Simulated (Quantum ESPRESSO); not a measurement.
# Magnetic state of VBr3 from several starts

Aim: find out which collinear order of VBr3 costs least.

Main program and level: Quantum ESPRESSO 7.5; PBE with U = 3.2 eV on V d (ortho-atomic projectors); plane waves with GBRV 1.5 PBE potentials, no spin-orbit coupling.

### Step 1. Starting point

It takes space group P6_3/mmc (No. 194, hexagonal). Conventional cell: a = 9.943 Å, b = 9.943 Å, c = 3.363 Å, α = 90.00°, β = 90.00°, γ = 120.00°. Nearest to V lie 6 Br at 2.56 Å. Br has 2 V at 2.56 Å nearest. Farther neighbours and most contacts between anions are not listed.

The cell comes from Materials Project 2023-11-01, a database of computed structures, and need not be the stable phase.

### Step 2. Run 1 (ferro ++)

The signs are those of the starting moments on the seeded atoms, the atoms that are given a moment.

pw.in

```
&CONTROL
  calculation = 'scf'
  prefix = 'pwscf'
  outdir = './tmp'
  pseudo_dir = './pseudo'
  disk_io = 'nowf'
/
&SYSTEM
  ibrav = 0
  celldm(1) = 8
  nat = 8
  ntyp = 2
  ecutwfc = 40
  ecutrho = 280
  nbnd = 48
  occupations = 'smearing'
  smearing = 'fd'
  degauss = 0.00367493
  nspin = 2
  starting_magnetization(1) = 0.1538
  starting_magnetization(2) = 0
/
&ELECTRONS
  conv_thr = 1.6d-08
  electron_maxstep = 150
  mixing_beta = 0.3
/
ATOMIC_SPECIES
V      50.9415 v_pbe_v1.4.uspp.F.UPF
Br     79.9040 br_pbe_v1.4.uspp.F.UPF
CELL_PARAMETERS alat
   2.3486186182634    0.0000000000000    0.0000000000000
  -1.1743093091435    2.0339633872145    0.0000000000000
   0.0000000000000    0.0000000000000    0.7945105464435
ATOMIC_POSITIONS crystal
V       0.6666666700    0.3333333300    0.2500000000
V       0.3333333300    0.6666666700    0.7500000000
Br      0.4419500000    0.2209750000    0.7500000000
Br      0.7790250000    0.2209750000    0.7500000000
Br      0.7790250000    0.5580500000    0.7500000000
Br      0.5580500000    0.7790250000    0.2500000000
Br      0.2209750000    0.7790250000    0.2500000000
Br      0.2209750000    0.4419500000    0.2500000000
K_POINTS automatic
4 4 8 0 0 0
HUBBARD {ortho-atomic}
U V-3d 3.2000
```

Run with:

```sh
$ OMP_NUM_THREADS=1 mpirun -n 4 pw.x -nk 4 -in pw.in > pw.out
```

Log:

```text
Program PWSCF v.7.5 starts

     Message from routine setup:
     using ibrav=0 with symmetry is DISCOURAGED, use correct ibrav instead

     K-points division:     npool     =       4
     Subspace diagonalization in iterative solution of the eigenvalue problem:

     G-vector sticks info
     --------------------
     sticks:   dense  smooth     PW     G-vecs:    dense   smooth      PW
     Sum        6817    3889   1147               153717    66433   10555

     Using Slab Decomposition

     bravais-lattice index     =            0
     lattice parameter (alat)  =       8.0000  a.u.
     unit-cell volume          =    1943.2347 (a.u.)^3
     number of atoms/cell      =            8
     number of atomic types    =            2
     number of electrons       =        68.00
     number of Kohn-Sham states=           48
     kinetic-energy cutoff     =      40.0000  Ry
     charge density cutoff     =     280.0000  Ry
     scf convergence threshold =      1.6E-08
     mixing beta               =       0.3000
     number of iterations used =            8  plain     mixing
     Exchange-correlation=  SLA  PW   PBX  PBC
                           (   1   4   3   4   0   0   0)
     Hubbard projectors: ortho-atomic
     Hubbard parameters of DFT+U (Dudarev formulation) in eV:
     U(V-3d) =  3.2000

     Internal variables: lda_plus_u =T, lda_plus_u_kind = 0

     Internal variables: orbital_resolved =F, hub_pot_fix =F, apply_U = F

     celldm(1)=   8.000000  celldm(2)=   0.000000  celldm(3)=   0.000000
     celldm(4)=   0.000000  celldm(5)=   0.000000  celldm(6)=   0.000000

     crystal axes: (cart. coord. in units of alat)
               a(1) = (   2.348619   0.000000   0.000000 )
               a(2) = (  -1.174309   2.033963   0.000000 )
               a(3) = (   0.000000   0.000000   0.794511 )

     reciprocal axes: (cart. coord. in units 2 pi/alat)
               b(1) = (  0.425782  0.245825 -0.000000 )
               b(2) = (  0.000000  0.491651  0.000000 )
               b(3) = (  0.000000 -0.000000  1.258637 )

     PseudoPot. # 1 for V  read from file:
     v_pbe_v1.4.uspp.F.UPF
     Pseudo is Ultrasoft + core correction, Zval = 13.0
     Generated by new atomic code, or converted to UPF format
     Using radial grid of  853 points,  6 beta functions with:
                l(1) =   0
                l(2) =   0
                l(3) =   1
                l(4) =   1
                l(5) =   2
                l(6) =   2
     Q(r) pseudized with  8 coefficients,  rinner =    1.100   1.100   1.100
                                                       1.100   1.100

     PseudoPot. # 2 for Br read from file:
     br_pbe_v1.4.uspp.F.UPF
     Pseudo is Ultrasoft + core correction, Zval =  7.0
     Generated by new atomic code, or converted to UPF format
     Using radial grid of  879 points,  6 beta functions with:
                l(1) =   0
                l(2) =   0
                l(3) =   1
                l(4) =   1
                l(5) =   2
                l(6) =   2
     Q(r) pseudized with  8 coefficients,  rinner =    1.100   1.100   1.100
                                                       1.100   1.100

     atomic species   valence    mass     pseudopotential
     V                13.00    50.94150     V ( 1.00)
     Br                7.00    79.90400     Br( 1.00)

     Starting magnetic structure
     atomic species   magnetization
     V               0.154
     Br              0.000

     24 Sym. Ops., with inversion, found (12 have fractional translation)

   Cartesian axes

     site n.     atom                  positions (alat units)
         1        V      tau(   1) = (   1.1743093   0.6779878   0.1986276  )
         2        V      tau(   2) = (  -0.0000000   1.3559756   0.5958829  )
         3        Br     tau(   3) = (   0.7784790   0.4494551   0.5958829  )
         4        Br     tau(   4) = (   1.5701396   0.4494551   0.5958829  )
         5        Br     tau(   5) = (   1.1743093   1.1350533   0.5958829  )
         6        Br     tau(   6) = (   0.3958303   1.5845083   0.1986276  )
         7        Br     tau(   7) = (  -0.3958303   1.5845083   0.1986276  )
         8        Br     tau(   8) = (  -0.0000000   0.8989101   0.1986276  )

     number of k points=    20  Fermi-Dirac smearing, width (Ry)=  0.0037
                       cart. coord. in units 2pi/alat
        k(    1) = (   0.0000000   0.0000000   0.0000000), wk =   0.0078125
        k(    2) = (   0.0000000   0.0000000   0.1573296), wk =   0.0156250
        k(    3) = (   0.0000000   0.0000000   0.3146591), wk =   0.0156250
        k(    4) = (   0.0000000   0.0000000   0.4719887), wk =   0.0156250
        k(    5) = (   0.0000000   0.0000000  -0.6293183), wk =   0.0078125
        [... 15 further k-points ...]

     Dense  grid:   153717 G-vectors     FFT dimensions: ( 108, 108,  36)

     Smooth grid:    66433 G-vectors     FFT dimensions: (  75,  75,  30)

     Generating pointlists ...
     new r_m :   0.2498 (alat units)  1.9984 (a.u.) for type    1
     new r_m :   0.2498 (alat units)  1.9984 (a.u.) for type    2

     Initial potential from superposition of free atoms

     starting charge      67.9974, renormalised to      68.0000

     negative rho (up, down):  1.188E-03 8.690E-04

     STARTING HUBBARD OCCUPATIONS:

     =================== HUBBARD OCCUPATIONS ===================
     ------------------------ ATOM    1 ------------------------
     Tr[ns(  1)] (up, down, total) =   3.00000  0.00000  3.00000
     Atomic magnetic moment for atom   1 =   3.00000
     [... lines left out ...]
     ------------------------ ATOM    2 ------------------------
     Tr[ns(  2)] (up, down, total) =   3.00000  0.00000  3.00000
     Atomic magnetic moment for atom   2 =   3.00000
     [... lines left out ...]
     Number of occupied Hubbard levels =    6.0000

     Atomic wfc used for Hubbard projectors are orthogonalized

     Starting wfcs are   44 randomized atomic wfcs +    4 random wfcs

     Self-consistent Calculation

     iteration #  1     ecut=    40.00 Ry     beta= 0.30
     Davidson diagonalization with overlap
     ethr =  1.00E-02,  avg # of iterations =  6.0

     =================== HUBBARD OCCUPATIONS ===================
     ------------------------ ATOM    1 ------------------------
     Tr[ns(  1)] (up, down, total) =   3.03015  0.51302  3.54317
     Atomic magnetic moment for atom   1 =   2.51714
     [... lines left out ...]
     ------------------------ ATOM    2 ------------------------
     Tr[ns(  2)] (up, down, total) =   3.03015  0.51302  3.54317
     Atomic magnetic moment for atom   2 =   2.51714
     [... lines left out ...]
     Number of occupied Hubbard levels =    7.0863

     Threshold (ethr) on eigenvalues was too large:
     Diagonalizing with lowered threshold

     Davidson diagonalization with overlap
     ethr =  1.66E-04,  avg # of iterations =  5.0

     negative rho (up, down):  8.063E-04 1.288E-03

     total energy              =    -571.30130577 Ry
     estimated scf accuracy    <       0.11936100 Ry

     total magnetization       =     4.00 Bohr mag/cell
     absolute magnetization    =     5.95 Bohr mag/cell

     iteration #  2     ecut=    40.00 Ry     beta= 0.30
     Davidson diagonalization with overlap
     ethr =  1.76E-04,  avg # of iterations =  2.8

     negative rho (up, down):  3.922E-04 1.739E-03

     total energy              =    -571.33368671 Ry
     estimated scf accuracy    <       0.04367641 Ry

     total magnetization       =     4.00 Bohr mag/cell
     absolute magnetization    =     5.61 Bohr mag/cell

     iteration #  3     ecut=    40.00 Ry     beta= 0.30
     Davidson diagonalization with overlap
     ethr =  6.42E-05,  avg # of iterations =  2.1

     negative rho (up, down):  2.458E-04 1.869E-03

     total energy              =    -571.34088441 Ry
     estimated scf accuracy    <       0.02158743 Ry

     total magnetization       =     4.00 Bohr mag/cell
     absolute magnetization    =     5.91 Bohr mag/cell

     [... further iterations left out ...]

     iteration #  9     ecut=    40.00 Ry     beta= 0.30
     Davidson diagonalization with overlap
     ethr =  1.71E-08,  avg # of iterations =  2.0

     negative rho (up, down):  0.000E+00 4.243E-03

     total energy              =    -571.35136018 Ry
     estimated scf accuracy    <       0.00000109 Ry

     total magnetization       =     4.00 Bohr mag/cell
     absolute magnetization    =     5.93 Bohr mag/cell

     iteration # 10     ecut=    40.00 Ry     beta= 0.30
     Davidson diagonalization with overlap
     ethr =  1.60E-09,  avg # of iterations =  2.0

     negative rho (up, down):  0.000E+00 4.242E-03

     total energy              =    -571.35136059 Ry
     estimated scf accuracy    <       0.00000048 Ry

     total magnetization       =     4.00 Bohr mag/cell
     absolute magnetization    =     5.93 Bohr mag/cell

     iteration # 11     ecut=    40.00 Ry     beta= 0.30
     Davidson diagonalization with overlap
     ethr =  7.06E-10,  avg # of iterations =  2.0

     negative rho (up, down):  0.000E+00 4.242E-03

     total energy              =    -571.35136088 Ry
     estimated scf accuracy    <       0.00000007 Ry

     total magnetization       =     4.00 Bohr mag/cell
     absolute magnetization    =     5.93 Bohr mag/cell

     iteration # 12     ecut=    40.00 Ry     beta= 0.30
     Davidson diagonalization with overlap
     ethr =  1.05E-10,  avg # of iterations =  2.0

     negative rho (up, down):  0.000E+00 4.241E-03

     Magnetic moment per site  (integrated on atomic sphere of radius R)
     atom   1 (R=0.250)  charge= 10.9613  magn=  2.1202
     atom   2 (R=0.250)  charge= 10.9613  magn=  2.1202
     atom   3 (R=0.250)  charge=  4.8987  magn= -0.1238
     atom   4 (R=0.250)  charge=  4.8987  magn= -0.1238
     atom   5 (R=0.250)  charge=  4.8987  magn= -0.1238
     atom   6 (R=0.250)  charge=  4.8987  magn= -0.1238
     atom   7 (R=0.250)  charge=  4.8987  magn= -0.1238
     atom   8 (R=0.250)  charge=  4.8987  magn= -0.1238

     End of self-consistent calculation

     =================== HUBBARD OCCUPATIONS ===================
     ------------------------ ATOM    1 ------------------------
     Tr[ns(  1)] (up, down, total) =   3.01126  0.55282  3.56407
     Atomic magnetic moment for atom   1 =   2.45844
     [... lines left out ...]
     ------------------------ ATOM    2 ------------------------
     Tr[ns(  2)] (up, down, total) =   3.01126  0.55282  3.56407
     Atomic magnetic moment for atom   2 =   2.45844
     [... lines left out ...]
     Number of occupied Hubbard levels =    7.1281

     [... lines left out ...]
     the Fermi energy is     2.0484 ev

!    total energy              =    -571.35136094 Ry
     estimated scf accuracy    <          8.1E-09 Ry
     smearing contrib. (-TS)   =      -0.00337673 Ry
     internal energy E=F+TS    =    -571.34798421 Ry

     The total energy is F=E-TS. E is the sum of the following terms:
     one-electron contribution =    -436.42409731 Ry
     hartree contribution      =     233.29444681 Ry
     xc contribution           =    -196.16731079 Ry
     ewald contribution        =    -172.35967052 Ry
     Hubbard energy            =       0.30864760 Ry

     total magnetization       =     4.00 Bohr mag/cell
     absolute magnetization    =     5.93 Bohr mag/cell

     convergence has been achieved in  12 iterations

=------------------------------------------------------------------------------=
   JOB DONE.
=------------------------------------------------------------------------------=
```

Run time: 1.8 min. Hardware: 4 MPI ranks of Arm Neoverse V2, shared host; peak memory 1.2 GiB; 7.4 min of CPU time.

Spin moment in the atom's sphere by atom:

| atom | spin moment in the atom's sphere (μB) |
| --- | --- |
| V1 | 2.12 |
| V2 | 2.12 |
| Br3 | -0.12 |
| Br4 | -0.12 |
| Br5 | -0.12 |
| Br6 | -0.12 |
| Br7 | -0.12 |
| Br8 | -0.12 |

Read from the output:

| Item | Value |
| --- | --- |
| smearing term TS | 0.04594 eV |
| magnetization | 4 μB |
| absolute magnetization | 5.934 μB |
| final state | ferromagnetic |

[end of part 1 of 2]

[Logs and program files are shortened in this print: banners, set-up blocks, solver, clock and traceback lines can be left out without a mark of their own.]

[Logs are printed without paths, hosts, clocks, repeated set-up lines and the standing remarks that a program may print on its own settings, such as how far it seeks lower states.]

[Hosts, paths, dates, database ids (printed as entryN), source tags and the programs' standing remarks are cut or masked in the printed files.]

[Where a cell is said to come from a database of computed structures, the database is the Materials Project.]
